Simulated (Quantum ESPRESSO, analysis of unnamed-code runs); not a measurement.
# SiC (P6_3mc):V_Si, the line between charges +1/0 (Quantum ESPRESSO)

How strongly does a change of charge (+1/0) at V_Si couple to the lattice of SiC (P6_3mc)? Model: a cell of 108 host atoms with 1 Si taken out and 1 V put in.

Method: Quantum ESPRESSO plane-wave DFT, PBE, GBRV 1.5 PBE potentials; two charge states of a defect supercell and the line between their minima, in Quantum ESPRESSO 7.5.

### Step 1. Starting point

The cell holds 108 atoms: 53 Si, 54 C and 1 V. Its edges and angles: a = 9.282 Å, b = 9.282 Å, c = 15.181 Å, α = 90.0°, β = 90.0°, γ = 120.0°. It derives from SiC. Nearest the centre at fractional (0.667, 0.667, 0.500): V101 at 0.02 Å, C107 at 1.89 Å, C104 at 1.89 Å, C71 at 1.89 Å, C59 at 1.92 Å, Si65 at 3.08 Å, Si89 at 3.08 Å, Si5 at 3.08 Å. The cell carries charge +1.

The host's cell was relaxed beforehand at this level; the supercell's shortest repeat is 9.3 Å, and it is sampled at the zone centre.

### Step 2. Relaxation at charge +1

Each charge is relaxed from slightly displaced atoms, without symmetry and at a held total moment; a net charge is offset by a uniform background.

File pw.in:

```
&CONTROL
  calculation = 'relax'
  prefix = 'pwscf'
  outdir = './tmp'
  pseudo_dir = './pseudo'
  tprnfor = .true.
  disk_io = 'low'
  nstep = 90
  forc_conv_thr = 0.00047
  etot_conv_thr = 0.0001
/
&SYSTEM
  ibrav = 0
  nat = 108
  ntyp = 3
  ecutwfc = 45
  ecutrho = 360
  nbnd = 228
  occupations = 'smearing'
  smearing = 'fd'
  degauss = 0.00073499
  tot_charge = 1
  nosym = .true.
/
&ELECTRONS
  conv_thr = 1d-07
  electron_maxstep = 100
  mixing_beta = 0.5
/
&IONS
  ion_dynamics = 'bfgs'
/
ATOMIC_SPECIES
Si    28.0850 si_pbe_v1.uspp.F.UPF
C     12.0110 c_pbe_v1.2.uspp.F.UPF
V     50.9415 v_pbe_v1.4.uspp.F.UPF
CELL_PARAMETERS angstrom
   9.2819162682    0.0000000000    0.0000000000
  -4.6409581341    8.0383754517    0.0000000000
   0.0000000000    0.0000000000   15.1809874340
ATOMIC_POSITIONS angstrom
Si     0.0000184368    1.7907868479   12.6415345078
Si     1.5336271826    0.8863327573    5.0402781603
[... 2 atom lines left out ...]
Si     0.0015812137   -0.0139570207    7.5858812839
[... 2 atom lines left out ...]
C     -0.0035263670   -0.0190116972    5.6873715497
[... 5 atom lines left out ...]
Si    -0.0016755138    3.5742682651    5.0561095852
Si    -0.0183758219    3.5737534064   10.1385589612
[... 7 atom lines left out ...]
C      0.0134814736    3.5897896330    8.2008579683
[... 5 atom lines left out ...]
Si    -3.0969313528    5.3422059606    7.5861472393
[... 2 atom lines left out ...]
C     -3.0781901940    5.3588359744    5.6920533196
[... 17 atom lines left out ...]
Si     3.0916607913    3.5871001272    5.0553527276
Si     3.0835560520    3.5677110240   10.1097731441
[... 1 atom line left out ...]
Si     1.5263074244    2.6673557950    7.6111309245
[... 2 atom lines left out ...]
C      1.5375052564    2.6530431918    5.6943264849
C      1.5466343705    4.4668357764   10.7368093649
[... 1 atom line left out ...]
C      3.0773481930    3.5543697615    8.2407438631
[... 2 atom lines left out ...]
Si     1.5424580461    6.2497981321    5.0554861820
Si     1.5646336850    6.2622774514   10.1239156138
[... 1 atom line left out ...]
Si     0.0144967070    5.3568063418    7.5944483189
[... 2 atom lines left out ...]
C      0.0129258462    5.3663259490    5.6964068710
[... 2 atom lines left out ...]
C      1.5467999793    6.2646656990    8.1960539250
[... 2 atom lines left out ...]
Si     7.7122278229    0.8906529963    5.0405772282
Si     7.7102780191    0.9007380351   10.1172556304
[... 1 atom line left out ...]
Si     6.1729585334   -0.0132996280    7.5892511800
[... 2 atom lines left out ...]
C      6.1866018594   -0.0002104460    5.6615546270
[... 2 atom lines left out ...]
C      7.7346081505    0.8601465839    8.2103297970
[... 2 atom lines left out ...]
Si     6.1738336963    3.5895705014    5.0575172580
Si     6.1886641829    3.5718093761   10.1187526138
[... 1 atom line left out ...]
Si     4.6253151087    2.6871251154    7.5760563551
[... 2 atom lines left out ...]
C      4.6628642356    2.6725047275    5.6948784018
C      4.6466382597    4.4265607568   10.7518500073
[... 1 atom line left out ...]
C      6.1839039886    3.5699374215    8.2385322985
[... 2 atom lines left out ...]
Si     4.6644947373    6.2665347723    5.0689055793
Si     4.6509916263    6.2537220156   10.1214089439
[... 1 atom line left out ...]
V      3.1166495321    5.3672522863    7.5854431594
[... 2 atom lines left out ...]
C      3.0773362882    5.3579140444    5.6964074548
C      3.0880840152    7.1418139939   10.7447785218
[... 1 atom line left out ...]
C      4.6281422168    6.2653385623    8.2091519051
C      3.1026277751    7.1680891944    0.6255132243
K_POINTS gamma
```

Started as:

```console
$ OMP_NUM_THREADS=1 mpirun -n 8 pw.x -in pw.in > pw.out
```

Log:

```text
[shortened: banners, details of potentials and solvers, and blank lines are left out]
     gamma-point specific algorithms are used
     one sub-group per band group will be used
     scalapack distributed-memory algorithm (size of sub-group:  2*  2 procs)
     bravais-lattice index     =            0
     lattice parameter (alat)  =      17.5403  a.u.
     unit-cell volume          =    7643.6810 (a.u.)^3
     number of atoms/cell      =          108
     number of atomic types    =            3
     number of electrons       =       440.00
     number of Kohn-Sham states=          228
     kinetic-energy cutoff     =      45.0000  Ry
     charge density cutoff     =     360.0000  Ry
     scf convergence threshold =      1.0E-07
     mixing beta               =       0.5000
     number of iterations used =            8  plain     mixing
     energy convergence thresh.=      1.0E-04
     force convergence thresh. =      4.7E-04
     Exchange-correlation=  SLA  PW   PBX  PBC
                           (   1   4   3   4   0   0   0)
     nstep                     =           90
     crystal axes: (cart. coord. in units of alat)
               a(1) = (   1.000000   0.000000   0.000000 )
               a(2) = (  -0.500000   0.866025   0.000000 )
               a(3) = (   0.000000   0.000000   1.635545 )
     PseudoPot. # 1 for Si read from file:
     si_pbe_v1.uspp.F.UPF
     Pseudo is Ultrasoft + core correction, Zval =  4.0
[...]
PseudoPot. # 2 for C  read from file:
     c_pbe_v1.2.uspp.F.UPF
     Pseudo is Ultrasoft + core correction, Zval =  4.0
     PseudoPot. # 3 for V  read from file:
     v_pbe_v1.4.uspp.F.UPF
     Pseudo is Ultrasoft + core correction, Zval = 13.0
[...]
atomic species   valence    mass     pseudopotential
     Si                4.00    28.08500     Si( 1.00)
     C                 4.00    12.01100     C ( 1.00)
     V                13.00    50.94150     V ( 1.00)
     No symmetry found
     site n.     atom                  positions (alat units)
         1        Si     tau(   1) = (   0.0000020   0.1929329   1.3619531  )
         2        Si     tau(   2) = (   0.1652274   0.0954903   0.5430213  )
         3        Si     tau(   3) = (   0.1667639   0.0983909   1.0893002  )
         4        Si     tau(   4) = (  -0.0010027   0.1932417   0.2729001  )
[...]
number of k points=     1  Fermi-Dirac smearing, width (Ry)=  0.0007
                       cart. coord. in units 2pi/alat
        k(    1) = (   0.0000000   0.0000000   0.0000000), wk =   2.0000000
     Dense  grid:   440658 G-vectors     FFT dimensions: ( 108, 108, 180)
     Smooth grid:   155936 G-vectors     FFT dimensions: (  75,  75, 125)
     starting charge     440.9610, renormalised to     440.0000
     Self-consistent Calculation
     iteration #  1     ecut=    45.00 Ry     beta= 0.50
     total energy              =   -1269.16616112 Ry
     estimated scf accuracy    <      25.27539281 Ry
     iteration #  2     ecut=    45.00 Ry     beta= 0.50
     total energy              =   -1265.28155768 Ry
     estimated scf accuracy    <      33.96721573 Ry
     iteration #  3     ecut=    45.00 Ry     beta= 0.50
     total energy              =   -1263.05076625 Ry
     estimated scf accuracy    <     138.79195759 Ry
[...]
estimated scf accuracy    <       0.28376900 Ry
     iteration #  9     ecut=    45.00 Ry     beta= 0.50
     total energy              =   -1275.41380155 Ry
     estimated scf accuracy    <       0.08855195 Ry
     iteration # 10     ecut=    45.00 Ry     beta= 0.50
     total energy              =   -1275.42058876 Ry
     estimated scf accuracy    <       0.00977514 Ry
[... 92 further cycles ...]
     iteration #  9     ecut=    45.00 Ry     beta= 0.50
     End of self-consistent calculation
          k = 0.0000 0.0000 0.0000 ( 19510 PWs)   bands (ev):
   -54.7892 -28.7539 -28.6556 -28.6553  -5.8535  -5.3233  -5.3124  -4.0627
    -4.0622  -4.0395  -4.0393  -4.0367  -3.9530  -3.8011  -3.7966  -3.5693
    -3.5689  -3.5508  -3.5455  -3.5453  -3.5327  -3.5321  -3.5082  -3.5080
    -3.5043  -3.4982  -3.1903  -2.3415  -2.2140  -2.2136  -2.2037  -2.2020
[...]
the Fermi energy is    10.2536 ev
!    total energy              =   -1275.48885789 Ry
     estimated scf accuracy    <          1.1E-10 Ry
     smearing contrib. (-TS)   =      -0.00000000 Ry
     internal energy E=F+TS    =   -1275.48885789 Ry
     The total energy is F=E-TS. E is the sum of the following terms:
     one-electron contribution =     169.83267890 Ry
     hartree contribution      =     191.68238340 Ry
     xc contribution           =    -452.37861868 Ry
     ewald contribution        =   -1184.62530151 Ry
     convergence has been achieved in   9 iterations
     Forces acting on atoms (cartesian axes, Ry/au):
     atom    1 type  1   force =     0.00001520   -0.00017582   -0.00004212
     atom    2 type  1   force =    -0.00003754   -0.00003663   -0.00017745
     atom    3 type  1   force =    -0.00011203   -0.00005471    0.00010430
     atom    4 type  1   force =     0.00006286    0.00009110   -0.00001177
[...]
Total force =     0.002658     Total SCF correction =     0.000027
     Energy error            =      1.7E-05 Ry
     Gradient error          =      5.0E-04 Ry/Bohr
     number of scf cycles    =  10
     number of bfgs steps    =   9
     energy             old  =   -1275.4888405163 Ry
     energy             new  =   -1275.4888578877 Ry
     CASE: energy            _new < energy            _old
     new trust radius        =       0.0014530743 bohr
     new conv_thr            =       0.0000000010 Ry
ATOMIC_POSITIONS (angstrom)
Si              -0.0040952478        1.7857559746       12.6525077084
Si               1.5468052018        0.8904282648        5.0428058344
Si               1.5412526366        0.8940643105       10.1268325252
Si              -0.0044895600        1.7849620389        2.5223365459
[...]
Self-consistent Calculation
     iteration #  1     ecut=    45.00 Ry     beta= 0.50
     total energy              =   -1275.48886598 Ry
     estimated scf accuracy    <       0.00000726 Ry
     iteration #  2     ecut=    45.00 Ry     beta= 0.50
     total energy              =   -1275.48886375 Ry
     estimated scf accuracy    <       0.00002576 Ry
     iteration #  3     ecut=    45.00 Ry     beta= 0.50
     total energy              =   -1275.48886709 Ry
     estimated scf accuracy    <       0.00000812 Ry
[...]
estimated scf accuracy    <       0.00000002 Ry
     iteration #  7     ecut=    45.00 Ry     beta= 0.50
     total energy              =   -1275.48886791 Ry
     estimated scf accuracy    <          3.3E-09 Ry
     iteration #  8     ecut=    45.00 Ry     beta= 0.50
     total energy              =   -1275.48886791 Ry
     estimated scf accuracy    <          1.2E-09 Ry
     iteration #  9     ecut=    45.00 Ry     beta= 0.50
     End of self-consistent calculation
          k = 0.0000 0.0000 0.0000 ( 19510 PWs)   bands (ev):
   -54.7904 -28.7548 -28.6567 -28.6565  -5.8535  -5.3234  -5.3124  -4.0623
    -4.0622  -4.0396  -4.0394  -4.0363  -3.9536  -3.8011  -3.7966  -3.5690
    -3.5689  -3.5506  -3.5457  -3.5455  -3.5329  -3.5327  -3.5078  -3.5077
    -3.5042  -3.4984  -3.1906  -2.3415  -2.2138  -2.2136  -2.2035  -2.2022
[...]
the Fermi energy is    10.2535 ev
!    total energy              =   -1275.48886791 Ry
     estimated scf accuracy    <          8.5E-11 Ry
     smearing contrib. (-TS)   =      -0.00000000 Ry
     internal energy E=F+TS    =   -1275.48886791 Ry
     The total energy is F=E-TS. E is the sum of the following terms:
     one-electron contribution =     169.85507106 Ry
     hartree contribution      =     191.67080887 Ry
     xc contribution           =    -452.37863125 Ry
     ewald contribution        =   -1184.63611658 Ry
     convergence has been achieved in   9 iterations
     Forces acting on atoms (cartesian axes, Ry/au):
     atom    1 type  1   force =     0.00004893   -0.00006215   -0.00007410
     atom    2 type  1   force =    -0.00002163    0.00006180   -0.00011218
     atom    3 type  1   force =    -0.00012233   -0.00000449    0.00003481
     atom    4 type  1   force =     0.00004580    0.00006964    0.00007119
[...]
Total force =     0.001983     Total SCF correction =     0.000026
     Energy error            =      1.0E-05 Ry
     Gradient error          =      3.0E-04 Ry/Bohr
     bfgs converged in  11 scf cycles and  10 bfgs steps
     (criteria: energy <  1.0E-04 Ry, force <  4.7E-04 Ry/Bohr)
     End of BFGS Geometry Optimization
     Final energy             =   -1275.4888679081 Ry
Begin final coordinates
ATOMIC_POSITIONS (angstrom)
Si              -0.0040952478        1.7857559746       12.6525077084
Si               1.5468052018        0.8904282648        5.0428058344
Si               1.5412526366        0.8940643105       10.1268325252
Si              -0.0044895600        1.7849620389        2.5223365459
[...]
End final coordinates
   JOB DONE.
```

Elapsed: 7.4 min, on 8 MPI ranks of Arm Neoverse V2, shared host; peak memory 3.3 GiB.

Relaxation path:

```tsv
step	energy less that of the first step (eV)
0	0.0000
1	-0.7278
2	-0.8724
3	-0.8952
4	-0.9090
5	-0.9138
6	-0.9176
7	-0.9192
8	-0.9198
9	-0.9201
10	-0.9202
```

The atoms that moved most (Å):

```tsv
atom	dx	dy	dz	length
C107	0.053	0.010	0.013	0.055
C84	0.025	0.047	0.005	0.054
C71	-0.044	0.011	0.026	0.052
Si51	0.008	0.002	0.045	0.046
Si65	-0.034	-0.015	-0.025	0.045
Si77	0.018	0.036	-0.019	0.044
C69	-0.032	-0.022	0.020	0.044
Si97	0.006	0.006	0.041	0.042
```

Levels next to the filling edge at the end (bands from 1, the run's own zero):

```tsv
spin	band	energy (eV)	filled by count
both	216	9.141	yes
both	217	9.141	yes
both	218	9.410	yes
both	219	9.475	yes
both	220	9.475	yes
both	221	10.583	no
both	222	10.583	no
both	223	11.536	no
both	224	11.868	no
both	225	11.868	no
```

From the first step to the last the energy fell by 0.920 eV, and the largest move was 0.06 Å (C107).

### Step 3. Relaxation at charge 0

The state with one electron more starts from the ideal cell with other random displacements.

File pw.in:

```
&CONTROL
  calculation = 'relax'
  prefix = 'pwscf'
  outdir = './tmp'
  pseudo_dir = './pseudo'
  tprnfor = .true.
  disk_io = 'low'
  nstep = 90
  forc_conv_thr = 0.00047
  etot_conv_thr = 0.0001
/
&SYSTEM
  ibrav = 0
  nat = 108
  ntyp = 3
  ecutwfc = 45
  ecutrho = 360
  nbnd = 229
  occupations = 'smearing'
  smearing = 'fd'
  degauss = 0.00073499
  nspin = 2
  starting_magnetization(1) = 0.125
  starting_magnetization(2) = 0.125
  starting_magnetization(3) = 0.0385
  tot_magnetization = 1
  nosym = .true.
/
&ELECTRONS
  conv_thr = 1d-07
  electron_maxstep = 100
  mixing_beta = 0.3
/
&IONS
  ion_dynamics = 'bfgs'
/
ATOMIC_SPECIES
Si    28.0850 si_pbe_v1.uspp.F.UPF
C     12.0110 c_pbe_v1.2.uspp.F.UPF
V     50.9415 v_pbe_v1.4.uspp.F.UPF
CELL_PARAMETERS angstrom
   9.2819162682    0.0000000000    0.0000000000
  -4.6409581341    8.0383754517    0.0000000000
   0.0000000000    0.0000000000   15.1809874340
ATOMIC_POSITIONS angstrom
Si    -0.0090236593    1.7891771487   12.6456161402
Si     1.5320818150    0.9000666103    5.0853855994
[... 56 atom lines left out ...]
C      3.1095776121    3.5564424438    8.2164296478
[... 5 atom lines left out ...]
Si     0.0280010018    5.3568621324    7.5748254720
[... 5 atom lines left out ...]
C      1.5265514590    6.2530766063    8.2005679790
[... 29 atom lines left out ...]
V      3.0858821845    5.3583141470    7.5999136463
[... 2 atom lines left out ...]
C      3.1160124749    5.3444171095    5.6805120399
[... 2 atom lines left out ...]
C      4.6310777449    6.2292333702    8.2362880848
C      3.1013816252    7.1526202951    0.6230854825
K_POINTS gamma
```

Log:

```text
[shortened: banners, details of potentials and solvers, and blank lines are left out]
[banner, memory and clock lines left out]
     gamma-point specific algorithms are used
     one sub-group per band group will be used
     bravais-lattice index     =            0
     lattice parameter (alat)  =      17.5403  a.u.
     unit-cell volume          =    7643.6810 (a.u.)^3
     number of atoms/cell      =          108
     number of atomic types    =            3
     number of electrons       =       441.00 (up: 221.00, down: 220.00)
     number of Kohn-Sham states=          229
     kinetic-energy cutoff     =      45.0000  Ry
     charge density cutoff     =     360.0000  Ry
     scf convergence threshold =      1.0E-07
     mixing beta               =       0.3000
     number of iterations used =            8  plain     mixing
     energy convergence thresh.=      1.0E-04
     force convergence thresh. =      4.7E-04
     Exchange-correlation=  SLA  PW   PBX  PBC
                           (   1   4   3   4   0   0   0)
     nstep                     =           90
     crystal axes: (cart. coord. in units of alat)
               a(1) = (   1.000000   0.000000   0.000000 )
               a(2) = (  -0.500000   0.866025   0.000000 )
               a(3) = (   0.000000   0.000000   1.635545 )
     PseudoPot. # 1 for Si read from file:
     si_pbe_v1.uspp.F.UPF
     Pseudo is Ultrasoft + core correction, Zval =  4.0
[...]
PseudoPot. # 2 for C  read from file:
     c_pbe_v1.2.uspp.F.UPF
     Pseudo is Ultrasoft + core correction, Zval =  4.0
     PseudoPot. # 3 for V  read from file:
     v_pbe_v1.4.uspp.F.UPF
[...]
number of bfgs steps    =   9
     energy             old  =   -1274.7087053292 Ry
     energy             new  =   -1274.7087220304 Ry
     CASE: energy            _new < energy            _old
     new trust radius        =       0.0013395543 bohr
[...]
ATOMIC_POSITIONS (angstrom)
Si              -0.0027811144        1.7858075021       12.6478660627
[...]
Self-consistent Calculation
     iteration #  1     ecut=    45.00 Ry     beta= 0.30
     total energy              =   -1274.70873215 Ry
     estimated scf accuracy    <       0.00000743 Ry
     total magnetization       =     1.00 Bohr mag/cell
[...]
iteration #  8     ecut=    45.00 Ry     beta= 0.30
[...]
k = 0.0000 0.0000 0.0000 ( 19510 PWs)   bands (ev):
   -54.1153 -28.1822 -27.9809 -27.9206  -5.8697  -5.3433  -5.3231  -4.0631
[...]
k = 0.0000 0.0000 0.0000 ( 19510 PWs)   bands (ev):
   -53.2373 -27.8202 -26.8635 -26.7932  -5.8680  -5.3418  -5.3206  -4.0620
[...]
the spin up/dw Fermi energies are    10.7953   10.3437 ev
!    total energy              =   -1274.70873260 Ry
     estimated scf accuracy    <          9.3E-10 Ry
[...]
total magnetization       =     1.00 Bohr mag/cell
     absolute magnetization    =     1.30 Bohr mag/cell
     convergence has been achieved in   8 iterations
     Forces acting on atoms (cartesian axes, Ry/au):
     atom    1 type  1   force =    -0.00003943   -0.00007577    0.00001562
[...]
Total force =     0.002047     Total SCF correction =     0.000025
[...]
bfgs converged in  11 scf cycles and  10 bfgs steps
[...]
End of BFGS Geometry Optimization
     Final energy             =   -1274.7087326007 Ry
[...]
ATOMIC_POSITIONS (angstrom)
Si              -0.0027811144        1.7858075021       12.6478660627
```

Run time: 16 min. Hardware: 8 MPI ranks; peak memory 3.7 GiB; 2.1 h of CPU time.

(Part 1 of 2 ends here.)

[Logs are printed without paths, hosts, clocks, repeated set-up lines and the standing remarks that a program may print on its own settings, such as how far it seeks lower states.]

[Hosts, paths, dates, database ids (printed as entryN), source tags and the programs' standing remarks are cut or masked in the printed files.]
